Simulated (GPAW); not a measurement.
# Bands by layer and vacuum level of monolayer HfNCl, part 3 of 4

Aim: the bands that angle-resolved photoemission would see on monolayer HfNCl, and the vacuum level. Spin–orbit coupling is left out of the bands unless a step names it.

GPAW 26.7.0; DFT, PBEsol, PAW datasets of GPAW, plane waves, scalar-relativistic.

So far, gap on the k-mesh (eV): step 2 (the crystal that the slab is cut from) 2.25.

**4. Layer-resolved bands, DOS and potential**

The main run: bands along the zone's path, the DOS and the planar potential.

run.py

```python
import json
import numpy as np
from ase import Atoms
from ase.parallel import paropen
from gpaw import GPAW, PW, FermiDirac, Mixer, MixerDif, setup_paths

setup_paths.insert(0, '.')
atoms = Atoms(['Cl', 'Hf', 'N', 'N', 'Hf', 'Cl'],
              cell=[[3.564587, 0.0, 0.0], [-1.782293, 3.087023, 0.0], [0.0, 0.0, 21.205207]],
              scaled_positions=[[0.333333, 0.666667, 0.645765], [0.666665, 0.333334, 0.561346], [-1e-06, 0.0, 0.540411], [0.666662, 0.333338, 0.45959], [-2e-06, 3e-06, 0.438653], [0.333333, 0.666668, 0.354235]],
              pbc=(True, True, True))
params = dict(mode=PW(500),
              xc='PBEsol',
              kpts={'size': (12, 12, 1), 'gamma': True},
              occupations=FermiDirac(0.02),
              nbands=-8,
              maxiter=200,
              txt='gs.txt',
              mixer=Mixer(0.05, 8, 80))
atoms.calc = calc = GPAW(**params)
atoms.get_potential_energy()
ef = calc.get_fermi_level()
nk, ns = len(calc.get_ibz_k_points()), calc.get_number_of_spins()
out = dict(free=atoms.get_potential_energy(force_consistent=True), ef=ef, nel=calc.get_number_of_electrons(), cell=atoms.cell[:], frac=atoms.get_scaled_positions(wrap=False),
           eig=[[calc.get_eigenvalues(k, s) for k in range(nk)] for s in range(ns)], forces=atoms.get_forces(apply_constraint=False))
out['v'] = calc.get_electrostatic_potential().mean(axis=(0, 1))
out['site_potential'] = calc.get_atomic_electrostatic_potentials()
dos = calc.dos(shift_fermi_level=False)
e = ef + np.arange(-30, 12, 0.05)
out['e'], out['dos'] = e - ef, dos.raw_dos(e, width=0.12)
kpts = [[0.333333, 0.333333, 0.0], [0.316667, 0.316667, 0.0], [0.3, 0.3, 0.0], [0.283333, 0.283333, 0.0], ..., [0.35, 0.3, 0.0]]  # list cut here
bands = calc.fixed_density(kpts=kpts, symmetry='off', txt='bands.txt', convergence={'bands': -2})
out['band_e'] = [[bands.get_eigenvalues(k, s) for k in range(len(kpts))] for s in range(ns)]
bands.write('bands.gpw', mode='all')
with paropen('out.json', 'w') as f:
    json.dump(out, f, default=lambda a: a.tolist())
```

Run with:

```sh
> gpaw-setup -f PBEsol Cl > setup.log
> gpaw-setup -f PBEsol Hf > setup.log
> gpaw-setup -f PBEsol N > setup.log
> OMP_NUM_THREADS=1 mpirun -n 4 gpaw python run.py > run.log
```

Numbers of over 12 decimals in the logs are rounded to 6 here.

The program printed:

```text
__  _  _
 | _ |_)|_||  |
 |__||  | ||/\| - 26.7.0

units:  Angstrom and eV
cores:  4
OpenMP: True

Versions:

Paths:

Git-hashes:

OMP_NUM_THREADS: 1

Environment variables:
  GPAW_CPUPY:          False
  GPAW_DEBUG:          False
  GPAW_MPI_BACKEND:    cgpaw
  GPAW_MPI_OPTIONS:    None
  GPAW_NO_C_EXTENSION: False
  GPAW_NO_GPU_MPI:     False
  GPAW_TRACE:          False
  GPAW_USE_GPUS:       False

Input parameters:
  mode=PW(ecut=500.0),
  kpts=MonkhorstPack(size=(12, 12, 1), gamma=True),
  maxiter=200,
  mixer=Pulay(name='pulay', nmaxold=8, beta=0.05, weight=80, sigma=0.015, g_ss=None),
  nbands=-8,
  occupations=Occupations(name='fermi-dirac', width=0.02, fixmagmom=False),
  xc=XC(name='PBEsol')

Diagonalizing LCAO Hamiltonian
Converting LCAO to pw mode

         Cl

            Hf
       N

            N
       Hf
         Cl

Atoms  # Å, Bohr magnetons
|   | symbol |         x |        y |         z |    initial magnetic moments |
|---|--------|-----------|----------|-----------|-----------------------------|
| 0 |     Cl | -0.000001 | 2.058016 | 13.693580 | ( 0.0000,  0.0000,  0.0000) |
| 1 |     Hf |  1.782287 | 1.029010 | 11.903458 | ( 0.0000,  0.0000,  0.0000) |
| 2 |      N | -0.000004 | 0.000000 | 11.459527 | ( 0.0000,  0.0000,  0.0000) |
| 3 |      N |  1.782269 | 1.029022 |  9.745701 | ( 0.0000,  0.0000,  0.0000) |
| 4 |     Hf | -0.000012 | 0.000009 |  9.301728 | ( 0.0000,  0.0000,  0.0000) |
| 5 |     Cl | -0.000003 | 2.058019 |  7.511627 | ( 0.0000,  0.0000,  0.0000) |

Unit cell  # Å
| periodic |         x |        y |         z |   lengths |     angles |
|----------|-----------|----------|-----------|-----------|------------|
|      yes |  3.564587 | 0.000000 |  0.000000 |  3.564587 |  90.000000 |
|      yes | -1.782293 | 3.087023 |  0.000000 |  3.564587 |  90.000000 |
|      yes |  0.000000 | 0.000000 | 21.205207 | 21.205207 | 119.999992 |

Number of symmetries: 1
Symmetry operations  # r_c * U_cc + t_c -> r_c
|   | kind |            matrix            |
|---|------|------------------------------|
| 0 |  E   |  1, 0, 0,  0, 1, 0,  0, 0, 1 |

BZ-sampling:
  Number of BZ points: 144
  Number of IBZ points: 74

  Monkhorst-Pack size: [12, 12, 1]
  Monkhorst-Pack shift: [0.041667, 0.041667, 0.0]

K-points  # in reciprocal-cell coordinates
|     |                                coordinates |     weight |
|-----|--------------------------------------------|------------|
|   0 | ( -0.00000000,  -0.00000000,   0.00000000) | 0.00694444 |
|   1 | ( -0.00000000,   0.08333333,   0.00000000) | 0.01388889 |
|   2 | ( -0.00000000,   0.16666667,   0.00000000) | 0.01388889 |
|   3 | ( -0.00000000,   0.25000000,   0.00000000) | 0.01388889 |
|   4 | ( -0.00000000,   0.33333333,   0.00000000) | 0.01388889 |
|   5 | ( -0.00000000,   0.41666667,   0.00000000) | 0.01388889 |
|   6 | ( -0.00000000,   0.50000000,   0.00000000) | 0.00694444 |
|   7 | (  0.08333333,  -0.41666667,   0.00000000) | 0.01388889 |
|   8 | (  0.08333333,  -0.33333333,   0.00000000) | 0.01388889 |
|   9 | (  0.08333333,  -0.25000000,   0.00000000) | 0.01388889 |
| ... |                                            |            |
|  73 | (  0.50000000,   0.50000000,   0.00000000) | 0.00694444 |

Plane wave coefficients: 6005
Cutoff: 500.0 eV

Spin-components: 1 (collinear spins)
Bands:           32
Projectors:      32
Spin-degeneracy: 2
Datatype:        complex128

  Storage: CPU
  Wave functions: 227_517_440 bytes (56_879_360 per core)
  Projectors: 220_407_520 bytes (55_101_880 per core)

Parallelization:
  kpt:    4
  domain: 1
  band:   1

Density:
  Valence electrons: 48.0
  Components: 1
  Grid points: [ 20  20 112]
  Charge: 0.0  # |e|

Potential:
  Grid points: [ 20  20 112]

species:
  Cl:
    name:    Chlorine
    Z:       17.0
    valence: 7
    core:    10
    charge:  0.0  # [|e|]
    compensation charges:
      type: gauss
      rc: 0.25  # [Å]
      lmax: 2
    cutoffs:
      filter: 1.40  # [Å]
      core: 1.49  # [Å]
    projectors
    | kind |    occ | energy [eV] | rcut [Å] |
    |------|--------|-------------|----------|
    |   3s |  2.000 |     -20.615 |    0.794 |
    |   3p |  5.000 |      -8.561 |    0.794 |
    |    s |        |       6.597 |    0.794 |
    |    p |        |      18.651 |    0.794 |
    |    d |        |       0.000 |    0.794 |

    Using partial waves for Cl as LCAO basis

  Hf:
    name:    Hafnium
    Z:       72.0
    valence: 12
    core:    60
    charge:  0.0  # [|e|]
    compensation charges:
      type: gauss
      rc: 0.41  # [Å]
      lmax: 2
    cutoffs:
      filter: 2.36  # [Å]
      core: 4.02  # [Å]
    projectors
    | kind |    occ | energy [eV] | rcut [Å] |
    |------|--------|-------------|----------|
    |   5s |  2.000 |     -66.855 |    1.397 |
    |   6s |  2.000 |      -5.120 |    1.397 |
    |   5p |  6.000 |     -35.615 |    1.307 |
    |   6p |  0.000 |      -1.375 |    1.307 |
    |   5d |  2.000 |      -2.724 |    1.334 |
    |    d |        |      24.487 |    1.334 |

    Using partial waves for Hf as LCAO basis

  N:
    name:    Nitrogen
    Z:       7.0
    valence: 5
    core:    2
    charge:  0.0  # [|e|]
    compensation charges:
      type: gauss
      rc: 0.18  # [Å]
      lmax: 2
    cutoffs:
      filter: 1.11  # [Å]
      core: 0.96  # [Å]
    projectors
    | kind |    occ | energy [eV] | rcut [Å] |
    |------|--------|-------------|----------|
    |   2s |  2.000 |     -18.455 |    0.603 |
    |   2p |  3.000 |      -7.035 |    0.529 |
    |    s |        |       8.756 |    0.603 |
    |    p |        |      20.177 |    0.529 |
    |    d |        |       0.000 |    0.577 |

    Using partial waves for N as LCAO basis

Reference energy: -847548.899193  # eV

eigensolver:
  PPCG
  Converge bands: occupied
  niter=2

density mixing:
  Pulay-Mixer
  Linear mixing parameters: 0.05
  Old densities: 8
  Fourier metric: weight=80, sigma=0.015

occupation numbers:
  Fermi-Dirac:
    width: 0.0200  # eV

poisson solver:
  ecut: 4000.0  # eV

xc functional:
  name: PBEsol with 2 nearest neighbor stencil

Initialization done in: 6.405 s

convergence criteria:
- Maximum [total energy] change in last 3 cyles: 0.0005 eV / valence electron
- Maximum integral of absolute [dens]ity change: 0.0001 electrons / valence electron
- Maximum integral of absolute [eigenst]ate change: 4e-08 eV^2 / valence electron
maximum number of iterations: 200

SCF iterations
|iter     |     time |      energy | eigst |  dens |
|---------|----------|-------------|-------|-------|
|iter:   1|       0s |  -53.972912 | +0.05 |       |
|iter:   2|       6s |  -52.062910 | -1.08 | -0.90 |
|iter:   3|      10s |  -47.807348 | +0.17 | -0.96 |
|iter:   4|      16s |  -47.791663 | -1.55 | -1.37 |
|iter:   5|      20s |  -47.729804 | -1.74 | -1.40 |
|iter:   6|      25s |  -47.673896 | -2.10 | -1.61 |
|iter:   7|      31s |  -47.666049 | -2.25 | -1.64 |
|iter:   8|      36s |  -47.666302c| -3.58 | -2.39 |
|iter:   9|      40s |  -47.664386c| -2.93 | -2.39 |
|iter:  10|      45s |  -47.663136c| -3.51 | -2.68 |
|iter:  11|      49s |  -47.663139c| -4.72 | -3.06 |
|iter:  12|      53s |  -47.663060c| -4.80 | -3.07 |
|iter:  13|      57s |  -47.663037c| -4.77 | -3.44 |
|iter:  14|      62s |  -47.663036c| -6.22 | -3.67 |
|iter:  15|      66s |  -47.663033c| -5.93 | -3.80 |
|iter:  16|      70s |  -47.663033c| -6.89 | -4.18c|
|iter:  17|      75s |  -47.663034c| -7.18 | -4.32c|
|iter:  18|      77s |  -47.663034c| -7.75c| -4.54c|

Converged in 18 steps
SCF loop duration: 81.824 s (4.546 s/step)
Energy contributions relative to reference atoms: (reference = -847548.899193)

Energy contributions:
  Kinetic:          34.174168
  Coulomb:         -37.453494
  Zero:             -0.663411
  External:          0.000000
  Xc:              -43.720296
  Entropy:           0.000000
  Spinorbit:         0.000000
  ----------------------------
  Free energy:     -47.663034
  Extrapolated:    -47.663034

dipole moment: (33.295361, -19.223126, -0.000161)  # |e|*Ang

Fermi level: -0.156
Eigenvalues  # (at kpt = [-0.000, -0.000, 0.000])
| band index |      eig [eV] | occ [0-2] |
|------------|---------------|-----------|
|          0 |       -62.035 |     2.000 |
|        ... |               |           |
|         16 |        -4.607 |     2.000 |
|         17 |        -4.607 |     2.000 |
|         18 |        -3.553 |     2.000 |
|         19 |        -2.585 |     2.000 |
|         20 |        -2.585 |     2.000 |
|         21 |        -2.534 |     2.000 |
|         22 |        -2.534 |     2.000 |
|         23 |        -1.234 |     2.000 |
|         24 |         2.155 |     0.000 |
|         25 |         2.155 |     0.000 |
|         26 |         2.588 |     0.000 |
|         27 |         3.312 |     0.000 |
|         28 |         3.312 |     0.000 |
|         29 |         3.563 |     0.000 |
|         30 |         4.016 |     0.000 |
|         31 |         4.829 |     0.000 |

Gap: 2.297 eV
Transition (v -> c):
  (s=0, k=0, n=23, [-0.00, -0.00, 0.00]) -> (s=0, k=52, n=24, [0.33, 0.33, 0.00])
Direct/indirect transitions are different
Direct gap: 2.434 eV
Transition at: (s=0, k=52, n=23, [0.33, 0.33, 0.00])

Forces  # eV/Ang
|        x |        y |        z |
|----------|----------|----------|
| -0.00001 | -0.00000 | -0.03096 |  # Cl   0
| -0.00002 |  0.00001 |  0.02724 |  # Hf   1
| -0.00007 |  0.00005 | -0.02159 |  # N    2
| -0.00003 |  0.00005 |  0.02099 |  # N    3
| -0.00008 |  0.00002 | -0.02670 |  # Hf   4
| -0.00004 |  0.00002 |  0.03103 |  # Cl   5

Force computation time: 0.578  # s

timing:  # [seconds]
  Total:  165.369  # ━━━━━━━━━━━━━━━━━━━━━━━━━━━━━━━━━━━━━━━━━━━━━━━━━━━━━━━━
  Init:     5.872  # ━━
  SCF:     81.824  # ━━━━━━━━━━━━━━━━━━━━━━━━━━━╸
  Forces:   0.578  #

Max RSS: 426.797  # MiB
```

The job ended after 2.8 min (4 MPI ranks of Intel Xeon 6975P-C (Granite Rapids), shared host; 11 min of CPU time).

Numbers from this step:

```
Fermi energy                     : -0.1559 eV
ionisation potential, upper face : 6.633 eV
ionisation potential, lower face : 6.633 eV
```

A(k,E), total over k along the path and E. Zero: valence-band maximum.

Values in eV⁻¹, 12 rows by 16 columns, each cell a mean:
```
0.2 0.6 2.1 2.5 2.0 2.0 2.8 2.5 1.8 1.7 1.7 2.0 2.0 1.9 0.5 0.2
1.0 0.9 1.0 1.2 1.9 2.5 2.7 2.7 2.2 1.8 1.4 1.1 1.1 0.8 0.9 1.0
0.9 0.9 0.2 0.1 0.1 0.2 0.2 0.2 0.1 0.1 0.1 0.1 0.1 0.4 0.9 0.9
0.1 0.1 0.1 0.1 0.1 0.1 0.1 0.1 0.1 0.1 0.1 0.1 0.1 0.1 0.1 0.1
0.1 0.1 0.1 0.1 0.1 0.2 0.3 0.3 0.2 0.1 0.1 0.1 0.1 0.1 0.1 0.1
1.0 1.1 1.1 1.0 1.0 1.0 1.0 1.0 1.0 1.0 1.0 1.4 1.8 1.8 1.4 1.0
2.0 2.2 2.5 2.6 2.6 3.2 3.7 3.5 2.8 2.3 2.1 1.7 1.3 1.3 1.7 2.0
2.1 1.8 1.9 2.4 2.6 1.8 1.2 1.4 2.4 2.9 2.9 3.0 3.3 2.9 2.1 2.1
3.7 3.7 3.2 3.2 2.9 3.0 3.0 3.0 3.0 2.9 2.7 2.5 2.6 3.1 3.5 3.6
2.8 2.4 2.8 2.5 2.6 2.7 2.8 2.8 2.6 2.3 2.3 2.4 2.0 1.9 2.3 2.8
0.4 0.7 0.5 0.3 0.3 0.2 0.1 0.1 0.2 0.6 0.9 1.0 1.0 1.0 1.0 0.5
0.1 0.1 0.1 0.1 0.1 0.0 0.0 0.0 0.0 0.1 0.1 0.1 0.2 0.1 0.1 0.1
```
Columns: k along the path (Å⁻¹) from 0 to 2.78; rows upwards: E (eV) from -6.62 to 4.93.

A(k,E), top over k along the path and E. Zero: valence-band maximum.

Ten even steps from '_' (0.01 eV⁻¹) to '@' (1.83 eV⁻¹), each cell a mean:
```
______..::------::::==******++--::::::............::..______
________......::::::............::....::::::........________
......____....::------------==------::........________......
____________________....::....______________________________
____________________________________________________________
____________________________________________________________
____________________________________________________________
____________________________________________________________
____________________________________________________________
________________..................__________________________
________........__________________....................______
..................::==##@@##==--::::..............____......
....::--====**####%%@@##++##@@%%##**==--::..........::::::..
----------------++**==--::----++++==++##%%%%******==--::----
::....::--====**==::..__..____..==++==--::--**##****++::::::
##@@@@%%++==============--======--======----::::::==##@@@@%%
##****######**--::::::--==--::::::--==**##****++++++++++**##
------::::::::::--------::::------::::::::--========--------
::::::::::........______________........______________::::::
________________________________________..............______
____________________________________________________________
____________________________________________________________
```
Columns: k along the path (Å⁻¹) from 0 to 2.78; rows upwards: E (eV) from -6.62 to 4.93.

A(k,E), middle over k along the path and E. Zero: valence-band maximum.

Values in eV⁻¹, 12 rows by 16 columns, each cell a mean:
```
0.10 0.30 1.11 1.26 0.93 0.89 1.14 1.06 0.82 0.86 0.97 1.13 1.17 1.07 0.27 0.10
0.58 0.58 0.71 0.70 0.98 1.30 1.39 1.37 1.13 0.95 0.79 0.74 0.74 0.54 0.55 0.58
0.66 0.66 0.13 0.05 0.06 0.08 0.10 0.09 0.06 0.05 0.04 0.04 0.06 0.30 0.69 0.66
0.10 0.05 0.03 0.03 0.03 0.03 0.03 0.03 0.03 0.03 0.02 0.03 0.03 0.04 0.06 0.10
0.11 0.07 0.05 0.04 0.06 0.11 0.14 0.13 0.08 0.05 0.04 0.05 0.06 0.06 0.08 0.11
0.86 0.88 0.70 0.55 0.52 0.48 0.49 0.48 0.51 0.54 0.60 0.99 1.34 1.36 1.12 0.87
1.20 1.28 1.38 1.23 0.85 0.67 0.62 0.65 0.72 0.91 1.19 1.03 0.77 0.73 0.99 1.20
1.06 0.79 0.66 0.71 0.69 0.47 0.40 0.41 0.60 0.88 0.75 0.74 0.86 0.87 0.93 1.07
0.72 0.86 0.85 0.98 1.29 1.57 1.55 1.59 1.49 1.20 1.17 1.17 1.13 1.10 0.84 0.69
1.05 0.93 1.15 1.25 1.39 1.53 1.66 1.58 1.41 1.03 0.66 0.52 0.40 0.44 0.72 1.06
0.15 0.26 0.21 0.17 0.12 0.08 0.07 0.07 0.11 0.31 0.54 0.52 0.47 0.47 0.41 0.18
0.02 0.02 0.02 0.02 0.02 0.02 0.02 0.02 0.02 0.02 0.03 0.05 0.07 0.05 0.03 0.02
```
Columns: k along the path (Å⁻¹) from 0 to 2.78; rows upwards: E (eV) from -6.62 to 4.93.

(Part 3 of 4 ends here.)

[Logs are printed without paths, hosts, clocks, repeated set-up lines and the standing remarks that a program may print on its own settings, such as how far it seeks lower states.]

[Hosts, paths, dates, database ids (printed as entryN), source tags and the programs' standing remarks are cut or masked in the printed files.]

[Maps of the electrostatic potential energy from the unnamed code leave out the sawtooth potential of an applied field or a dipole correction, so their vacuum need not be flat; work functions include it.]
